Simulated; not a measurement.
# Bands by layer and vacuum level of the (311) face of fcc Ca (9-atom slab), part 2 of 3

Aim: the bands that angle-resolved photoemission would see on the (311) face of fcc Ca (9-atom slab), and the vacuum level.

DFT, LDA, plane-wave PAW, default files, scalar-relativistic.

So far, work function, upper face (eV): step 3 (relaxing the atoms) 2.84.

## (4) Bands by layer

The main run: bands along the zone's path, each state's share in the top and middle regions, the DOS and the planar potential.

input.yaml reads:

```yaml
crystal:
  lattice:
    - [3.951595536, 0.0, 0.0]
    - [-5.927393304, 6.552979858, 0.0]
    - [0.0, 0.0, 27.4797279843]
  atoms:
    - { symbol: Ca, position: [0.3173377676, 0.544891845, 0.7197619745] }
    - { symbol: Ca, position: [0.1344466619, 0.0896311078, 0.6714992241] }
    - { symbol: Ca, position: [0.9820354088, 0.6546902725, 0.6124655285] }
    - { symbol: Ca, position: [0.8181818182, 0.2121212121, 0.561316691] }
    - { symbol: Ca, position: [0.6363636364, 0.7575757576, 0.5] }
    - { symbol: Ca, position: [0.4545454547, 0.3030303031, 0.438683309] }
    - { symbol: Ca, position: [0.2906918641, 0.8604612427, 0.3875344715] }
    - { symbol: Ca, position: [0.138280611, 0.4255204073, 0.3285007759] }
    - { symbol: Ca, position: [0.9553895053, 0.9702596701, 0.2802380255] }
kpoints:
  mp_grid: { grid: [12, 12, 1] }
scf:
  occupations: { method: fermi_dirac, width: 0.05 }
  n_extra_bands: 21
hamiltonian:
  xc: lda
  pseudopotentials: { kind: paw }
output:
  forces: true
  write_potential: true
  volumetric_format: []
  efg: { contact_densities: true }
  dos:
    projected: true
    de: 0.05
    e_range: [-30, 12]
    method: { smearing: { sigma: 0.15, scheme: gaussian } }
  eigenstates:
    kpoints:
      - [0.5, 0.0, 0.0]
      - [0.46428571, 0.0, 0.0]
      - [0.42857143, 0.0, 0.0]
      - [0.39285714, 0.0, 0.0]
      - [0.35714286, 0.0, 0.0]
      - [0.32142857, 0.0, 0.0]
      # [... 38 more points ...]
      - [0.4, -0.4, 0.0]
      - [0.45, -0.45, 0.0]
    e_range: [-8.0, 4.0]
    unfold:
      supercell_matrix: [[1, 0, 0], [0, 1, 0], [0, 0, 1]]
      layers:
        axis: 3
        edges: [0.134676, 0.358017, 0.42222, 0.57778, 0.641982, 0.865324]
```

Run with:

```sh
$ dft run input.yaml --threads 4 --pin off --max-ram 8192MiB --backend cpu --events-out ev --progress --plain --runs-dir out
```

Numbers of over 12 decimals in the logs are rounded to 6 here.

What it wrote:

```text
[...]
Crystal: 9 atoms, lattice volume = 711.580 Å³
Basis set: ecut = 420 eV, 13989 PW (Γ)
Bands: 66, of which v1, the nominal top of the filled ones, is band 45 counted from 1 (44 counted from 0)
Symmetry: 4 space group operations
[...]
k-points: 43 of 144
[...]
SCF iter   1: F=—  HF=-15951.467691 eV  |F-HF|=—  |Δ(HF+E_count)|=         —  Δρ=3.20e-3  dr2=9.44e-1  ethr=1.77e-3  ⟨swp⟩=14.0  Hψ=18382  notcnv=0  defer=36
[...]
SCF iter   8: F=-15951.439354 eV  HF=-15951.439354 eV  |F-HF|=2.17e-8  |Δ(HF+E_count)|=   2.14e-9  Δρ=1.76e-6  dr2=2.82e-8  ethr=1.11e-10  ⟨swp⟩=24.9  Hψ=21334  notcnv=0
SCF 1 converged in 8 iterations: F = -15951.439354 eV  dr2 = 2.82e-8
[...]
SCF converged after 8 iterations
Free energy (F): -15951.439354 eV
[...]
Internal energy: -15951.343703 eV  (E = F + TS)
E sigma→0 (E₀):  -15951.391529 eV
Entropy (-TS):   -0.095652 eV (-10.628 meV/atom)
Fermi energy:    1.291752 eV
[...]
--- Forces (eV/Å), atoms counted from 1 ---
  atom   1  Ca     0.00000000    -0.00084995     0.00513880
  atom   2  Ca     0.00000000    -0.00684586     0.00302896
  atom   3  Ca    -0.00000000     0.00203927    -0.00281080
  atom   4  Ca    -0.00000000    -0.04763656    -0.24836558
  atom   5  Ca     0.00000000     0.00000000    -0.00000000
  atom   6  Ca     0.00000000     0.04763656     0.24836558
  atom   7  Ca     0.00000000    -0.00203927     0.00281080
  atom   8  Ca    -0.00000000     0.00684586    -0.00302896
  atom   9  Ca    -0.00000000     0.00084995    -0.00513880
  max |Σ_I F_I| component: 7.81e-18 eV/Å
[...]
atom   1  Ca V_zz =    +1.853828   η = 0.6264   by run symmetry: allowed
            electrostatic potential = -2205.379358 V   contact ρ = 40978.748439 e/Å³
  atom   2  Ca V_zz =    +1.723871   η = 0.4160   by run symmetry: allowed
            electrostatic potential = -2205.837388 V   contact ρ = 40976.795866 e/Å³
  atom   3  Ca V_zz =    +0.993745   η = 0.2345   by run symmetry: allowed
            electrostatic potential = -2206.233613 V   contact ρ = 40976.400301 e/Å³
  atom   4  Ca V_zz =    -0.561053   η = 0.7299   by run symmetry: allowed
            electrostatic potential = -2206.037885 V   contact ρ = 40976.181967 e/Å³
  atom   5  Ca V_zz =    +0.719348   η = 0.6188   by run symmetry: allowed
            electrostatic potential = -2206.011910 V   contact ρ = 40976.332649 e/Å³
  atom   6  Ca V_zz =    -0.561053   η = 0.7299   by run symmetry: allowed
            electrostatic potential = -2206.037885 V   contact ρ = 40976.181967 e/Å³
  atom   7  Ca V_zz =    +0.993745   η = 0.2345   by run symmetry: allowed
            electrostatic potential = -2206.233613 V   contact ρ = 40976.400301 e/Å³
  atom   8  Ca V_zz =    +1.723871   η = 0.4160   by run symmetry: allowed
            electrostatic potential = -2205.837388 V   contact ρ = 40976.795866 e/Å³
  atom   9  Ca V_zz =    +1.853828   η = 0.6264   by run symmetry: allowed
            electrostatic potential = -2205.379358 V   contact ρ = 40978.748439 e/Å³
--- Band table (eV; the first three rows and the last of 43) ---
  k-point 0: bands = [... 41 lower, 0.3705, 0.5410, 0.8601, 1.0161, 1.1700, 1.3042, 1.3827, 1.6233, ... 17 higher]
  k-point 1: bands = [... 41 lower, 0.2888, 0.4515, 0.8462, 1.1073, 1.1927, 1.2415, 1.4786, 1.6184, ... 17 higher]
  k-point 2: bands = [... 41 lower, 0.0300, 0.3960, 0.6188, 1.1048, 1.3023, 1.3815, 1.4888, 1.6982, ... 17 higher]
  k-point 42: bands = [... 41 lower, 0.5804, 0.6373, 1.0450, 1.2647, 1.3891, 1.4862, 1.5715, 1.7259, ... 17 higher]
```

Run time: 62 s. Hardware: 4 threads of Arm Neoverse V2, shared host; peak memory 2.3 GiB; 4.1 min of CPU time.

Numbers from this step:

* free energy: -15951.4394 eV
* energy at zero smearing: -15951.3915 eV
* smearing term TS: 0.09565 eV
* Fermi energy: 1.292 eV
* share of occupied states in no projected shell: 0.061 of the occupied states in the window
* DOS at the Fermi level: 11.88 states/eV/cell
* work function, upper face: 2.845 eV
* work function, lower face: 2.845 eV

A(k,E), total over k along the path and E. Zero: Fermi level.

Values in eV⁻¹, 12 rows by 16 columns, each cell a mean:
```
 7.2  9.5 10.0  9.2  7.9  8.0  7.6  6.6  6.7  9.1 10.8  9.1  8.0  8.7  7.5  6.6
11.8 10.8  9.6  7.8  6.2  6.8  8.4 11.8 12.1 10.5  8.5  7.5  6.2  7.5 11.6 11.9
 6.6  5.9  4.4  4.4  5.9  4.3  4.2  8.0  7.7  5.0  3.4  3.9  5.8  5.9  6.1  7.4
 5.5  3.8  2.9  3.3  3.7  3.0  3.4  3.7  2.4  3.2  2.8  2.9  3.7  3.5  3.2  4.4
 2.1  3.8  3.5  2.5  1.5  2.8  2.5  2.2  1.7  2.6  3.0  3.0  1.6  1.4  1.5  2.1
 0.2  0.6  1.9  1.4  1.3  1.7  2.4  0.5  1.9  2.3  3.3  1.7  1.3  1.3  1.8  0.5
 0.1  0.1  0.7  1.8  1.4  1.8  1.3  0.1  0.2  0.3  0.7  1.8  1.4  1.8  0.9  0.1
 0.1  0.1  0.1  0.5  1.2  0.7  0.1  0.1  0.1  0.1  0.1  0.5  1.2  0.7  0.1  0.1
 0.0  0.0  0.0  0.1  0.1  0.1  0.1  0.0  0.0  0.0  0.1  0.1  0.1  0.1  0.0  0.0
 0.0  0.0  0.0  0.0  0.0  0.0  0.0  0.0  0.0  0.0  0.0  0.0  0.0  0.0  0.0  0.0
 0.0  0.0  0.0  0.0  0.0  0.0  0.0  0.0  0.0  0.0  0.0  0.0  0.0  0.0  0.0  0.0
 0.0  0.0  0.0  0.0  0.0  0.0  0.0  0.0  0.0  0.0  0.0  0.0  0.0  0.0  0.0  0.0
```
Columns: k along the path (Å⁻¹) from 0 to 3.82 (not evenly spaced); rows upwards: E (eV) from -7.7 to 1.82.

A(k,E), top over k along the path and E. Zero: Fermi level.

Ten even steps from '0' (0.00 eV⁻¹) to '9' (3.39 eV⁻¹), each cell a mean:
```
577777665554456667777665666665
557888777777755567898777787655
998877665555798788766655568899
766556654556678876666654456777
544322244422355653221234443455
333222222211233222211122222233
333221122221221122222222211112
222222210112211111222210001012
001221111122101111222111110110
000111100012000111122100001100
000011011111100001111011111100
000001100011000000000100011000
000000011110000000000011110000
000000000000000000000000000000
000000000000000000000000000000
000000000000000000000000000000
000000000000000000000000000000
000000000000000000000000000000
000000000000000000000000000000
000000000000000000000000000000
000000000000000000000000000000
000000000000000000000000000000
```
Columns: k along the path (Å⁻¹) from 0 to 3.82 (not evenly spaced); rows upwards: E (eV) from -7.7 to 1.82.

A(k,E), middle over k along the path and E. Zero: Fermi level.

Values in eV⁻¹, 12 rows by 16 columns, each cell a mean:
```
1.78 2.50 2.80 2.45 1.87 2.01 2.11 1.54 1.46 2.39 3.11 2.44 1.88 2.23 1.80 1.52
3.29 2.93 2.40 1.86 1.37 1.62 2.11 3.49 3.61 2.78 2.01 1.80 1.37 1.77 3.22 3.48
1.88 1.55 1.16 1.25 1.76 1.14 1.04 2.24 2.13 1.33 0.88 1.06 1.74 1.71 1.67 2.03
1.60 1.19 0.85 0.83 1.04 0.81 0.95 1.16 0.73 0.92 0.79 0.79 1.03 1.01 0.97 1.36
0.72 1.11 1.03 0.79 0.42 0.79 0.80 0.62 0.48 0.85 0.85 0.87 0.45 0.37 0.45 0.63
0.06 0.21 0.53 0.44 0.42 0.56 0.61 0.18 0.59 0.67 1.01 0.52 0.42 0.42 0.47 0.19
0.03 0.03 0.26 0.48 0.25 0.41 0.49 0.03 0.06 0.11 0.25 0.49 0.25 0.42 0.31 0.03
0.02 0.02 0.03 0.19 0.47 0.29 0.04 0.02 0.02 0.02 0.03 0.18 0.47 0.27 0.03 0.02
0.01 0.01 0.01 0.02 0.03 0.02 0.02 0.01 0.01 0.01 0.01 0.02 0.03 0.02 0.01 0.01
0.01 0.01 0.01 0.01 0.01 0.01 0.01 0.01 0.01 0.01 0.01 0.01 0.01 0.01 0.01 0.01
0.01 0.01 0.01 0.01 0.01 0.01 0.01 0.01 0.01 0.01 0.01 0.01 0.01 0.01 0.01 0.01
0.00 0.00 0.01 0.01 0.01 0.01 0.01 0.00 0.00 0.00 0.01 0.01 0.01 0.01 0.00 0.00
```
Columns: k along the path (Å⁻¹) from 0 to 3.82 (not evenly spaced); rows upwards: E (eV) from -7.7 to 1.82.

Peaks of A(k,E) at the labelled points: for each region the eleven nearest the zero at most, each over 6 % of that point's highest, and the highest may be left out; weight and spread sum the levels within three half widths or 0.3 eV, so near peaks share levels. Peaks of the spectral function, the first 40 of 138 rows:

```tsv
point	weight on	E (eV)	A (1/eV)	weight near the peak	rms spread of levels (eV)
(½,0)	total	-1.36	7.752	4	0.121
(½,0)	total	-1.16	6.835	4	0.121
(½,0)	total	-0.68	5.355	2	0.086
(½,0)	total	-0.52	6.146	4	0.165
(½,0)	total	-0.32	7.371	4	0.168
(½,0)	total	0.16	11.77	5	0.132
(½,0)	total	0.52	10.96	8	0.162
(½,0)	total	0.78	17.27	8	0.132
(½,0)	total	1.24	10.65	4	0.108
(½,0)	top	-1.36	1.102	0.748	0.119
(½,0)	top	-1.12	1.592	0.748	0.119
(½,0)	top	-0.7	1.31	0.405	0.079
(½,0)	top	-0.28	1.849	0.871	0.151
(½,0)	top	0.14	2.907	1.24	0.132
(½,0)	top	0.48	2.353	1.442	0.183
(½,0)	top	0.8	4.829	1.94	0.099
(½,0)	top	1.26	2.405	0.796	0.099
(½,0)	middle	-1.36	3.141	1.205	0.094
(½,0)	middle	-0.54	2.229	1.25	0.156
(½,0)	middle	-0.3	2.061	1.289	0.179
(½,0)	middle	-0.06	2.006	1.438	0.175
(½,0)	middle	0.16	3.303	1.392	0.132
(½,0)	middle	0.52	3.349	2.07	0.154
(½,0)	middle	0.78	4.489	2.403	0.159
(½,0)	middle	1	2.93	2.442	0.199
(½,0)	middle	1.22	3.451	1.446	0.111
Γ	total	-1.9	3.449	1	0
Γ	total	-0.92	5.46	3	0.132
Γ	total	-0.76	5.104	2	0.085
Γ	total	-0.4	5.522	3	0.127
Γ	total	-0.26	6.237	4	0.166
Γ	total	0.04	7.742	4	0.165
Γ	total	0.34	5.827	4	0.196
Γ	total	0.56	8.713	4	0.141
Γ	total	0.96	5.791	3	0.193
Γ	total	1.3	11.82	4	0.055
Γ	top	-1.9	0.871	0.254	0
Γ	top	-0.92	1.095	0.575	0.129
Γ	top	-0.76	1.105	0.421	0.085
Γ	top	-0.28	1.568	0.887	0.158
```

The DOS has structure finer than the step of the table below, so its rows give means over 2 eV, whole bins alone (the curve runs from -25.5 to 1.52 eV). Peaks (eV: height): total -23.5: 41.2, -22.8: 80.1, 0.7: 23.0; Ca 3d* 0.7: 22.5; Ca 4s -0.8: 5.93; Ca 4p -1.7: 0.0445; Ca 3p -23.5: 41.2, -22.8: 80.0.

* holds the states left over by the projection beside any projected weight of its own. DOS against E, zero at the Fermi level; means over each step; values in states/eV/cell:

```tsv
E (eV)	total	Ca 3d*	Ca 4s	Ca 4p	Ca 3p
-24	10.5	0	0.0194	0	10.5
-22	16.5	0	0.0324	0	16.4
-20	0	0	0	0	0
-18	0	0	0	0	0
-16	0	0	0	0	0
-14	0	0	0	0	0
-12	0	0	0	0	0
-10	0	0	0	0	0
-8	0	0	0	0	0
-6	0	0	0	0	0
-4	0.747	0.00559	0.736	0.00525	0
-2	4.15	0.329	3.78	0.0348	0
0	13.8	11.1	2.68	0.0104	0
```

Sums over each group's atoms; a table of it gives point samples, which can step over narrow peaks. DOS of the group against E, zero at the Fermi level; 7 of 15 lines; values in states/eV:

```tsv
E (eV)	other layers: Ca 4s	layer 1: Ca 4s	layer 3: Ca 4s	layer 2: Ca 4s	middle: Ca 4s	other layers: Ca 4p	layer 3: Ca 4p
-6	0	0	0	0	0	0	0
-4	0.205	0.0140	0.0495	0.0274	0.0617	5.4e-4	1.0e-4
-2	2.00	0.396	0.348	0.435	0.439	0.0216	0.00577
0	1.11	0.250	0.215	0.210	0.238	0.00312	6.1e-4
```

Simulated valence spectra by photon energy, shown to 13 eV, since a deeper line would dwarf them at some energies; the 100 % can be that line's tail at the edge; this run's widths, added to any smearing of the DOS itself: Gaussian 0.2 eV, Lorentzian 0.1 eV plus 0.03 an eV of depth. The intensity by binding energy, zero at the Fermi level; values in % of the maximum within 13 eV:

```tsv
binding energy (eV)	21.2 eV	150 eV	250 eV	1486.7 eV	8047.8 eV
-1.0	0.883	1.44	2.03	2.45	1.45
-0.5	2.65	3.27	3.93	3.94	2.76
0.0	68.8	68.0	67.0	34.8	26.8
0.5	60.2	67.3	75.5	88.9	85.4
1.0	29.1	39.2	51.2	94.2	95.5
1.5	13.4	23.2	34.5	79.6	81.7
2.0	6.85	15.0	24.6	63.9	66.0
2.5	3.99	11.0	19.1	53.0	54.7
3.0	2.19	6.82	12.5	37.0	38.2
3.5	1.30	4.51	8.64	26.3	27.2
4.0	0.462	1.90	3.72	9.90	9.33
4.5	0.176	1.12	2.16	3.65	2.18
5.0	0.119	1.03	2.01	3.00	1.36
5.5	0.0901	1.02	2.02	2.84	1.08
6.0	0.0713	1.04	2.07	2.83	0.945
6.5	0.0582	1.07	2.15	2.89	0.880
7.0	0.0486	1.12	2.25	2.99	0.850
7.5	0.0412	1.18	2.37	3.13	0.844
8.0	0.0354	1.24	2.51	3.30	0.854
8.5	0.0308	1.32	2.67	3.49	0.876
9.0	0.0271	1.40	2.85	3.72	0.910
9.5	0.0240	1.50	3.05	3.97	0.953
10.0	0.0214	1.61	3.28	4.26	1.01
10.5	0.0192	1.73	3.54	4.59	1.07
11.0	0.0173	1.87	3.82	4.97	1.15
11.5	-	2.03	4.15	5.40	1.23
12.0	-	2.21	4.53	5.89	1.34
12.5	-	2.41	4.96	6.45	1.46
```

Maxima picked by a test of local sharpness, so broad peaks and shoulders can be missing; peaks within 0.45 eV of a curve's cut are left out. Valence peaks, by row:

```tsv
photon energy (eV)	binding energy (eV)	height (% of the maximum within 13 eV)	main shell	its share (%)
21.2	0.15	100	Ca 3d*	98.13
150	23.35	1206	Ca 3p	99.99
150	0.15	100	Ca 3d*	91.53
250	23.3	2334	Ca 3p	99.99
250	0.15	100	Ca 3d*	83.99
1487	22.9	3092	Ca 3p	99.97
1487	0.8	100	Ca 4s	93.76
8048	22.9	702.2	Ca 3p	99.84
8048	0.8	100	Ca 4s	99.48
```

The planar mean, electrostatic potential oscillates, so the rows of the table below give means over windows of 1.43 Å about each position, cut where the curve ends. Its maxima inside the range that stand out by 2 % of the span (Å: eV): 8.4: -3.50, 9.9: -1.53, 11.3: -2.76, 12.9: -1.29, 14.6: -1.29, 16.2: -2.76, 17.6: -1.53, 19.0: -3.50. Its minima: 7.7: -4.49, 9.0: -4.34, 10.7: -4.10, 12.0: -4.18, 13.7: -3.81, 15.5: -4.18, 16.7: -4.10, 18.5: -4.34, 19.8: -4.49.

From the Fermi level. Table of planar mean, electrostatic potential by z; means over each step:

```tsv
z (Å)	planar mean, electrostatic potential (eV)
0.71	2.85
2.15	2.85
3.58	2.84
5.01	2.71
6.44	1.22
7.87	-3.68
9.30	-3.13
10.73	-3.26
12.16	-3.13
13.59	-2.74
15.02	-2.76
16.45	-3.43
17.88	-2.79
19.31	-3.98
20.74	0.148
22.17	2.61
23.60	2.83
25.03	2.84
26.46	2.85
```

Sums over each group's atoms; left-over states aren't shared out by site. Site centres, by row:

```tsv
group	element	shell	occupied states	centre of occupied part (eV)	centre up to the window's top (eV)
layer 1	Ca	4s	1.525	-1.601	-1.367
layer 1	Ca	3p	5.99	-23.48	-23.48
layer 1	Ca	4p	0.007638	-1.729	-1.531
layer 2	Ca	4s	1.501	-1.764	-1.578
layer 2	Ca	3p	5.988	-23.03	-23.03
layer 2	Ca	4p	0.01018	-1.842	-1.722
layer 3	Ca	4s	1.535	-1.845	-1.708
layer 3	Ca	3p	5.985	-22.65	-22.65
layer 3	Ca	4p	0.01323	-1.922	-1.811
middle	Ca	4s	1.512	-1.811	-1.669
middle	Ca	3p	5.986	-22.85	-22.85
middle	Ca	4p	0.01177	-1.912	-1.779
other layers	Ca	4s	7.568	-1.77	-1.601
other layers	Ca	3p	29.94	-22.96	-22.96
other layers	Ca	4p	0.05433	-1.883	-1.749
```

The spectra weight each projected shell by its atomic cross section (Dirac–Hartree–Slater) and angular factor, for unpolarised light with the analyser at 90° from the beam. Broadening, on top of any smearing of the DOS itself: a Gaussian of 0.2 eV and a Lorentzian of 0.1 eV plus 0.03 times the binding energy (full widths), Fermi edge at 20 K. Each atom is damped by exp[−depth/(λ cos θ)], θ = 75° from the normal, λ from the universal curve. Curves are cut 10 eV under the photon energy, above any shell that the free atom's threshold puts out of reach, or at the lower edge of the window: 11.2 eV at 21.2 eV, 25.5 eV at 150 eV, 25.5 eV at 250 eV, 25.5 eV at 1486.7 eV and 25.5 eV at 8047.8 eV. A star in tables and legends marks shells that hold the states left over by the projection (6.1 % of the filled ones), a stand-in for orbitals that the files don't project on. Dipole terms alone, which is rough above 3 keV; no background, satellites or final-state effects.

How the area divides among the shells (%):

```tsv
shell	21.2 eV	150 eV	250 eV	1486.7 eV	8047.8 eV
Ca 4s	9.7	1.7	1.6	4.1	17.3
Ca 3p	0.0	94.7	96.7	95.7	82.7
Ca 3d*	90.3	3.6	1.6	0.2	0.0
```

Regions along c: top from 17.6 to 23.8 Å, middle from 11.6 to 15.9 Å.

States with weight above 0.08 nearest the zero at (½,0) of the zone, within the window kept, -4.0 to 1.8 eV (levels that the program groups as degenerate share a row):

```tsv
E (eV)	weight, total	weight, top	weight, middle
-0.53	1.00	0.12	0.46
-0.37	1.00	0.21	0.23
-0.27	1.00	0.31	0.29
-0.07	1.00	0.23	0.31
0.12	1.00	0.28	0.20
0.15	1.00	0.31	0.27
0.19	1.00	0.15	0.38
0.34	1.00	0.28	0.24
0.47	1.00	0.26	0.17
0.53	1.00	0.09	0.49
```

States with weight above 0.08 nearest the zero at Γ of the zone, within the window kept, -4.0 to 1.8 eV (levels that the program groups as degenerate share a row):

```tsv
E (eV)	weight, total	weight, top	weight, middle
-0.75	1.00	0.22	0.23
-0.43	1.00	0.23	0.21
-0.28	1.00	0.28	0.10
-0.12	1.00	0.22	0.40
0.01	1.00	0.17	0.53
0.09	1.00	0.29	0.27
0.33	1.00	0.22	0.35
0.56	1.00	0.35	0.14
0.57	1.00	0.28	0.27
0.73	1.00	0.35	0.09
```

States with weight above 0.08 nearest the zero at (0,½) of the zone, within the window kept, -4.0 to 1.8 eV (levels that the program groups as degenerate share a row):

```tsv
E (eV)	weight, total	weight, top	weight, middle
-0.60	1.00	0.17	0.34
0.07	1.00	0.32	0.17
0.24	1.00	0.38	0.11
0.39	1.00	0.22	0.30
0.45	1.00	0.32	0.11
0.64	1.00	0.28	0.24
0.80	1.00	0.24	0.41
1.03	1.00	0.41	0.11
1.05	1.00	0.29	0.23
1.08	1.00	0.36	0.12
```

States with weight above 0.08 nearest the zero at (½,½) of the zone, within the window kept, -4.0 to 1.8 eV (levels that the program groups as degenerate share a row):

```tsv
E (eV)	weight, total	weight, top	weight, middle
-0.53	1.00	0.12	0.46
-0.37	1.00	0.21	0.23
-0.27	1.00	0.31	0.29
-0.07	1.00	0.23	0.31
0.12	1.00	0.28	0.20
0.15	1.00	0.31	0.27
0.19	1.00	0.15	0.38
0.34	1.00	0.28	0.24
0.47	1.00	0.26	0.17
0.53	1.00	0.09	0.49
```

The largest force component on a free atom is 0.007 eV/Å, so the atoms are at rest for these settings too. At the Fermi level the DOS is 11.88 states/eV a cell.

[end of part 2 of 3]

[Logs are printed without paths, hosts, clocks, repeated set-up lines and the standing remarks that a program may print on its own settings, such as how far it seeks lower states.]

[Hosts, paths, dates, database ids (printed as entryN), source tags and the programs' standing remarks are cut or masked in the printed files.]

[Maps of the electrostatic potential energy from the program leave out the sawtooth potential of an applied field or a dipole correction, so their vacuum need not be flat; work functions include it.]
